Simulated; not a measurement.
# Optical response of AlAs, part 2 of 2

What colour and refractive index does AlAs have at this level of theory?

DFT, PBE, plane-wave PAW, default files, scalar-relativistic, independent-particle optical response without local fields.

So far, electronic dielectric constant ε∞, mean over x, y and z (by symmetry where fewer were run): step 3 (spectrum) 9.87.

## Step 4: Static response with local fields

Perturbation theory gives the static response with local fields and the functional's kernel, and it needs no empty bands.

This step: DFT, PBE, plane-wave PAW, default files, scalar-relativistic, static field response by perturbation theory with local fields.

input.yaml

```yaml
crystal:
  lattice:
    - [0.0, 2.8304, 2.8304]
    - [2.8304, 0.0, 2.8304]
    - [2.8304, 2.8304, 0.0]
  atoms:
    - { symbol: As, position: [0.75, 0.75, 0.75] }
    - { symbol: Al, position: [0.0, 0.0, 0.0] }
kpoints:
  mp_grid: { grid: [7, 7, 7] }
scf:
  occupations: { method: fixed }
hamiltonian:
  xc: pbe
  pseudopotentials: { kind: paw }
dielectric: {}
```

Launch:

```sh
dft run input.yaml --threads 4 --pin off --max-ram 8192MiB --backend cpu --events-out ev --progress --plain --runs-dir out
```

Numbers of over 12 decimals in the logs are rounded to 6 here.

The log of the run:

```text
[...]
Crystal: 2 atoms, lattice volume = 45.350 Å³
Basis set: ecut = 420 eV, 893 PW (Γ), exchange–correlation on 54×54×54 points (8 copies of the dense FFT grid, shifted against one another)
Bands: 13, of which v1, the nominal top of the filled ones, is band 9 counted from 1 (8 counted from 0)
Symmetry: 24 space group operations
k-points: 64 of 343 (irreducible under 4 space group operations, time reversal used)
[...]
SCF iter   1: F=—  HF=-5394.599625 eV  |F-HF|=—  |Δ(HF+E_count)|=         —  Δρ=1.58e-3  dr2=2.08e-3  ethr=1.77e-3  ⟨swp⟩=4.9  Hψ=4302  notcnv=0  defer=117
[...]
SCF iter   7: F=-5394.598887 eV  HF=-5394.598887 eV  |F-HF|=1.91e-11  |Δ(HF+E_count)|=  8.73e-10  Δρ=1.85e-7  dr2=1.41e-11  ethr=1.00e-12  ⟨swp⟩=4.1  Hψ=3015  notcnv=0
SCF 1 converged in 7 iterations: F = -5394.598887 eV  dr2 = 1.41e-11
[...]
DFPT response loops at Γ: preconditioner auto → none (the input reference at scf.mixing.eps_inf says where Resta's filter doesn't serve); β = 0.50; Broyden in place of MSR1
── the response to a field inside a basis, on 8×8×8 k-points: an SCF that follows is theirs, and a resumed run solves both again ──
Bands: 10, of which v1, the nominal top of the filled ones, is band 9 counted from 1 (8 counted from 0)
k-points: 60 of 512 (irreducible under 6 space group operations, time reversal used)
[...]
Eigensolver: Dense (60 Hₖ)
SCF iter   1: F=—  HF=-5394.601059 eV  |F-HF|=—  |Δ(HF+E_count)|=         —  Δρ=1.52e-4  dr2=1.47e-5  ethr=1.00e-1
[...]
SCF iter   4: F=-5394.601056 eV  HF=-5394.601056 eV  |F-HF|=2.06e-9  |Δ(HF+E_count)|=   1.28e-7  Δρ=2.10e-6  dr2=1.37e-9  ethr=1.39e-9
SCF 1 converged in 4 iterations: F = -5394.601056 eV  dr2 = 1.37e-9
[...]
SCF converged after 7 iterations
Free energy (F): -5394.598887 eV
[...]
Internal energy: -5394.598887 eV  (E = F + TS)
E sigma→0 (E₀):  -5394.598887 eV
Fermi energy:    6.368572 eV
[...]
--- Band table (eV; the first three rows and the last of 64) ---
  k-point 0: bands = [... 5 lower, -5.4950, 6.3686, 6.3686, 6.3686, 8.4223, 10.6710, 10.6710, 10.6710]
  k-point 1: bands = [... 5 lower, -5.2966, 4.6590, 6.1664, 6.1664, 9.2014, 11.0193, 11.0193, 11.2654]
  k-point 2: bands = [... 5 lower, -4.7638, 2.4867, 5.8069, 5.8069, 8.8799, 11.2936, 11.2936, 13.3445]
  k-point 63: bands = [... 5 lower, -3.9077, 1.5353, 3.1238, 5.1950, 9.4373, 12.6545, 12.8270, 13.2019]
--- Dielectric response (ions clamped): 3 representative field directions + reference, inside a basis on a mesh of 512 k-points (Σ response iterations 15) ---
  ε∞ (high-frequency dielectric tensor):
        9.282971    -0.000000    -0.000000
       -0.000000     9.282971     0.000000
       -0.000000     0.000000     9.282971
  Born effective charges Z* (e; rows j = field, columns β = displacement):
    site 0:
        -2.13614    0.00000   -0.00000
         0.00000   -2.13614   -0.00000
        -0.00000   -0.00000   -2.13614
    site 1:
         2.13614   -0.00000    0.00000
        -0.00000    2.13614    0.00000
         0.00000    0.00000    2.13614
  Z* charge neutrality: 2.104e-4 e pre-enforcement
  solved inside a basis spanned on kpoints, on 8×8×8 k-points, its susceptibility summed on 12×12×12: ε∞ is read to err by 2.9e-2, Z* by 1.6e-2 e (field_mesh: kpoints solves on kpoints); Z* is corrected for what the basis lacks
```

The job ended after 5 s (4 threads of Intel Xeon 6975P-C (Granite Rapids), shared host; peak memory 0.62 GiB).

Read-outs, printed or worked out from the files:

| Item | Value |
| --- | --- |
| electronic dielectric constant ε∞, mean over x, y and z (by symmetry where fewer were run) | 9.283 |

ε∞ with local fields:

```
9.28 0.00 0.00
0.00 9.28 0.00
0.00 0.00 9.28
```

Diagonal elements. Born, by row:

| atom | Z*xx (e) | Z*yy (e) | Z*zz (e) |
| --- | --- | --- | --- |
| As1 | -2.136 | -2.136 | -2.136 |
| Al2 | 2.136 | 2.136 | 2.136 |

Mean Born charges are As -2.14 and Al +2.14, against formal valences of -3 and +3. They fall short of the ionic values, as in covalent bonds.

## Step 5: Outcome

* gap on the path: 1.44 eV
* least direct gap on the path: 2.05 eV
* electronic dielectric constant ε∞, mean over x, y and z (by symmetry where fewer were run) (independent particles): 9.87
* absorption onset, first axis (α over 10⁴ cm⁻¹, or the direct gap if that lies higher): 2.13 eV
* main peak of Im epsilon, first axis: 4.25 eV
* centre of weight of the strongest loss peak in the window, first axis: 16.2 eV
* photocurrent from vertical transitions in a film 500 nm thick on a perfect mirror (two passes), AM1.5G, no front reflection, all carriers collected: 11.8 mA/cm²
* electronic dielectric constant ε∞, mean over x, y and z (by symmetry where fewer were run) (static response with local fields): 9.28

What this shows: At this level (PBE, independent particles) AlAs has ε∞ = 9.87 (9.28 with local fields) and n = 3.19 at 1550 nm; absorption sets in near 2.1 eV, and Im ε peaks at 4.2 eV. The gap is indirect (1.44 eV), so absorption without phonons can begin only at the direct gap of 2.05 eV. The absorption coefficient passes 10⁴ cm⁻¹ at 2.13 eV, inside the visible range. The strongest loss structure up to 20 eV has its centre of weight at 16.2 eV; a free-electron gas of the 8.5 electrons in the f-sum would put its plasmon at 16.1 eV. Distinct maxima of Im ε, read by a parabola through the highest points, lie at 4.25 eV (43) and 5.44 eV (16). The f-sum over the summed bands holds 8.5 of the cell's 18 electrons outside the frozen cores, 10 of which lie in bands more than 12 eV below the Fermi level, whose transitions come at higher energies. Up to 20 eV the strength has a mean oscillator energy of 5.1 eV, close to the main peak. Through 1 µm of it, D65 light comes out orange (x = 0.589, y = 0.391; 13 % transmitted). A larger true gap would move the edge to shorter wavelengths and change the colour. With local fields and the functional's kernel the static response is 9.28 against 9.87 for independent particles (-6 %). In the base spectrum excitons and phonon-assisted transitions are missing, and so are local fields; PBE gaps are as a rule too small, which pulls the onset down and ε∞ up. In the base run ε includes the program's bounded estimate of what the bands above those summed add.

[Logs are printed without paths, hosts, clocks, repeated set-up lines and the standing remarks that a program may print on its own settings, such as how far it seeks lower states.]

[Hosts, paths, dates, database ids (printed as entryN), source tags and the programs' standing remarks are cut or masked in the printed files.]
